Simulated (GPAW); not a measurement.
# KMgF3: what the settings do to the optical spectrum, part 2 of 2

Aim: to see which settings the spectrum of KMgF3 depends on, and what each costs.

GPAW 26.7.0; DFT, PBE, plane-wave PAW (GPAW data sets), scalar-relativistic, RPA, optical limit.

So far, electronic dielectric constant ε∞, mean over x, y and z (by symmetry where fewer were run): step 3 (dielectric function, RPA) 2.00.

## 7. Scissors of 1.6 eV

Input file df.py:

```python
from gpaw.response.df import DielectricFunction

df = DielectricFunction('full.gpw', frequencies={'type': 'nonlinear', 'domega0': 0.03, 'omega2': 8},
                        ecut=50,
                        eta=0.15,
                        nbands=67,
                        eshift=1.6,
                        txt='df.txt')
for direction in ['x']:
    df.get_dielectric_function(xc='RPA', direction=direction, filename=f'df_{direction}.csv')
```

On the command line:

```sh
$ OMP_NUM_THREADS=1 python df.py
```

The program printed:

```text
Using integrator: PointIntegrator
NonLinearFrequencyDescriptor(from 0.000 to 119.164 eV, 555 points)
Nonperiodic BCs:  [False False False]
Using integrator: PointIntegrator
NonLinearFrequencyDescriptor(from 0.000 to 119.164 eV, 555 points)
Nonperiodic BCs:  [False False False]

Calculating chi0 body with:
    Ground state adapter containing:
    Number of spins: 1
    Number of kpoints: 512
    Number of irreducible kpoints: 35
    Number of completely occupied states: 20
    Number of partially occupied states: 20

    Linear response parametrization:
    q_c: [0.0, 0.0, 0.0]
[...]
Calculating chi0 optical extensions with:
    Ground state adapter containing:
    Number of spins: 1
    Number of kpoints: 512
    Number of irreducible kpoints: 35
    Number of completely occupied states: 20
    Number of partially occupied states: 20

    Linear response parametrization:
    Number of frequency points: 555
    Planewave cutoff: 50.0
    Number of bands: 67
    Number of planewaves: 57
    Broadening (eta): 0.15
Integrating chi0 head and wings.

Symmetries of q_c:
    Direct symmetries (Uq -> q): 48
    Indirect symmetries (TUq -> q): 0
In total 48 allowed symmetries.

35 groups of equivalent kpoints. 93.1640625% reduction.

Integral kind: spectral function wings
```

Wall time 20 s (1 thread of Arm Neoverse V1, shared host); peak memory 0.32 GiB.

This step gave:

* electronic dielectric constant ε∞, mean over x, y and z (by symmetry where fewer were run): 1.913
* main peak of Im epsilon, first axis: 13.07 eV

The Im ε has structure finer than the step of the table below, so its rows give means over 0.5 eV, whole bins alone (the curve runs from 0 to 14.0 eV). Peaks (eV: height): base run 9.09: 0.778, 11.48: 2.26; scissors of 1.6 eV 13.08: 2.26.

The runs together. Im ε against photon energy; means over each step:

```csv
photon energy (eV),base run,scissors of 1.6 eV
0.5,7.1e-4,4.9e-4
1.0,0.00144,9.9e-4
1.5,0.00220,0.00151
2.0,0.00301,0.00205
2.5,0.00390,0.00263
3.0,0.00490,0.00325
3.5,0.00605,0.00395
4.0,0.00741,0.00472
4.5,0.00907,0.00561
5.0,0.0112,0.00666
5.5,0.0140,0.00790
6.0,0.0181,0.00944
6.5,0.0247,0.0114
7.0,0.0384,0.0140
7.5,0.0994,0.0177
8.0,0.331,0.0236
8.5,0.423,0.0350
9.0,0.664,0.0789
9.5,0.606,0.274
10.0,0.849,0.428
10.5,1.27,0.612
11.0,1.85,0.591
11.5,2.18,0.819
12.0,1.52,1.14
12.5,1.17,1.75
13.0,1.23,2.17
13.5,0.964,1.69
```

ε∞ goes from 2.00 to 1.91, at about the same cost with the bands' step included (this step alone took 20 s, against 20 s).

## 8. Scissors of 2 eV

The gap is opened by hand; the transitions move up and the static response falls.

Changes to df.py since step 7:

```diff
@@ -6,3 +6,3 @@
                         nbands=67,
-                        eshift=1.6,
+                        eshift=2.0,
                         txt='df.txt')
```

On the command line:

```sh
$ OMP_NUM_THREADS=1 python df.py
```

The program printed:

```text
Using integrator: PointIntegrator
NonLinearFrequencyDescriptor(from 0.000 to 119.164 eV, 555 points)
Nonperiodic BCs:  [False False False]
Using integrator: PointIntegrator
NonLinearFrequencyDescriptor(from 0.000 to 119.164 eV, 555 points)
Nonperiodic BCs:  [False False False]

Calculating chi0 body with:
    Ground state adapter containing:
    Number of spins: 1
    Number of kpoints: 512
    Number of irreducible kpoints: 35
    Number of completely occupied states: 20
    Number of partially occupied states: 20

    Linear response parametrization:
    q_c: [0.0, 0.0, 0.0]
[...]
Calculating chi0 optical extensions with:
    Ground state adapter containing:
    Number of spins: 1
    Number of kpoints: 512
    Number of irreducible kpoints: 35
    Number of completely occupied states: 20
    Number of partially occupied states: 20

    Linear response parametrization:
    Number of frequency points: 555
    Planewave cutoff: 50.0
    Number of bands: 67
    Number of planewaves: 57
    Broadening (eta): 0.15
Integrating chi0 head and wings.

Symmetries of q_c:
    Direct symmetries (Uq -> q): 48
    Indirect symmetries (TUq -> q): 0
In total 48 allowed symmetries.

35 groups of equivalent kpoints. 93.1640625% reduction.

Integral kind: spectral function wings
```

Wall time 20 s (1 thread); peak memory 0.32 GiB.

This step gave:

```
electronic dielectric constant ε∞, mean over x, y and z (by symmetry where fewer were run) : 1.894
main peak of Im epsilon, first axis                                                        : 13.48 eV
```

The Im ε has structure finer than the step of the table below, so its rows give means over 0.5 eV, whole bins alone (the curve runs from 0 to 14.0 eV). Peaks (eV: height): base run 9.09: 0.778, 11.48: 2.26; scissors of 2 eV 13.51: 2.26.

The runs together. Table of Im ε by photon energy; means over each step:

```csv
photon energy (eV),base run,scissors of 2 eV
0.5,7.1e-4,4.5e-4
1.0,0.00144,9.1e-4
1.5,0.00220,0.00139
2.0,0.00301,0.00188
2.5,0.00390,0.00241
3.0,0.00490,0.00297
3.5,0.00605,0.00359
4.0,0.00741,0.00429
4.5,0.00907,0.00507
5.0,0.0112,0.00598
5.5,0.0140,0.00704
6.0,0.0181,0.00833
6.5,0.0247,0.00993
7.0,0.0384,0.0120
7.5,0.0994,0.0148
8.0,0.331,0.0188
8.5,0.423,0.0253
9.0,0.664,0.0391
9.5,0.606,0.0997
10.0,0.849,0.332
10.5,1.27,0.425
11.0,1.85,0.663
11.5,2.18,0.608
12.0,1.52,0.847
12.5,1.17,1.27
13.0,1.23,1.85
13.5,0.964,2.18
```

ε∞ goes from 2.00 to 1.89, at about the same cost with the bands' step included (this step alone took 20 s, against 20 s).

## 9. Runs side by side

Times include the step that made the bands; memory is that of the last step alone.

Times are for 1 thread of Arm Neoverse V1, shared host. The runs compared:

```csv
no.,run,"electronic dielectric constant ε∞, mean over x, y and z (by symmetry where fewer were run)",time,memory (GiB)
1,"dielectric function, RPA",2.002,3.5 min,0.32
2,scissors of 0.4 eV,1.977,3.5 min,0.32
3,scissors of 0.8 eV,1.955,3.5 min,0.32
4,scissors of 1.2 eV,1.933,3.5 min,0.32
5,scissors of 1.6 eV,1.913,3.5 min,0.32
6,scissors of 2 eV,1.894,3.5 min,0.32
```

## 10. Results

- electronic dielectric constant ε∞, mean over x, y and z (by symmetry where fewer were run) (RPA): 2.00
- main peak of Im epsilon, first axis: 11.5 eV

In words: ε∞ moves most in “scissors of 2 eV” (-5 %), “scissors of 1.6 eV” (-4 %) and “scissors of 1.2 eV” (-3 %). On the mesh the gap is 7.32 eV and the least direct gap 7.64 eV, so on this mesh the band edges lie at different points. Across the runs of step 9 the electronic dielectric constant ε∞, mean over x, y and z (by symmetry where fewer were run) runs from 1.89 (scissors of 2 eV) to 2.00 (dielectric function, RPA). Excitons and phonon-assisted transitions are missing; PBE gaps are as a rule too small, which pulls the onset down and ε∞ up. The sum runs over mesh points, so small or evenly spaced maxima can still be ripples of the mesh. In this version of GPAW the matrix elements of the optical limit are incomplete, which can lower ε − 1 by up to a tenth where first-row anions or d states rule, and shift it by more in d metals.

[Machine, clock and banner lines and Python warnings are left out of the logs.]

[Logs are printed without paths, hosts, clocks, repeated set-up lines and the standing remarks that a program may print on its own settings, such as how far it seeks lower states.]

[Hosts, paths, dates, database ids (printed as entryN), source tags and the programs' standing remarks are cut or masked in the printed files.]
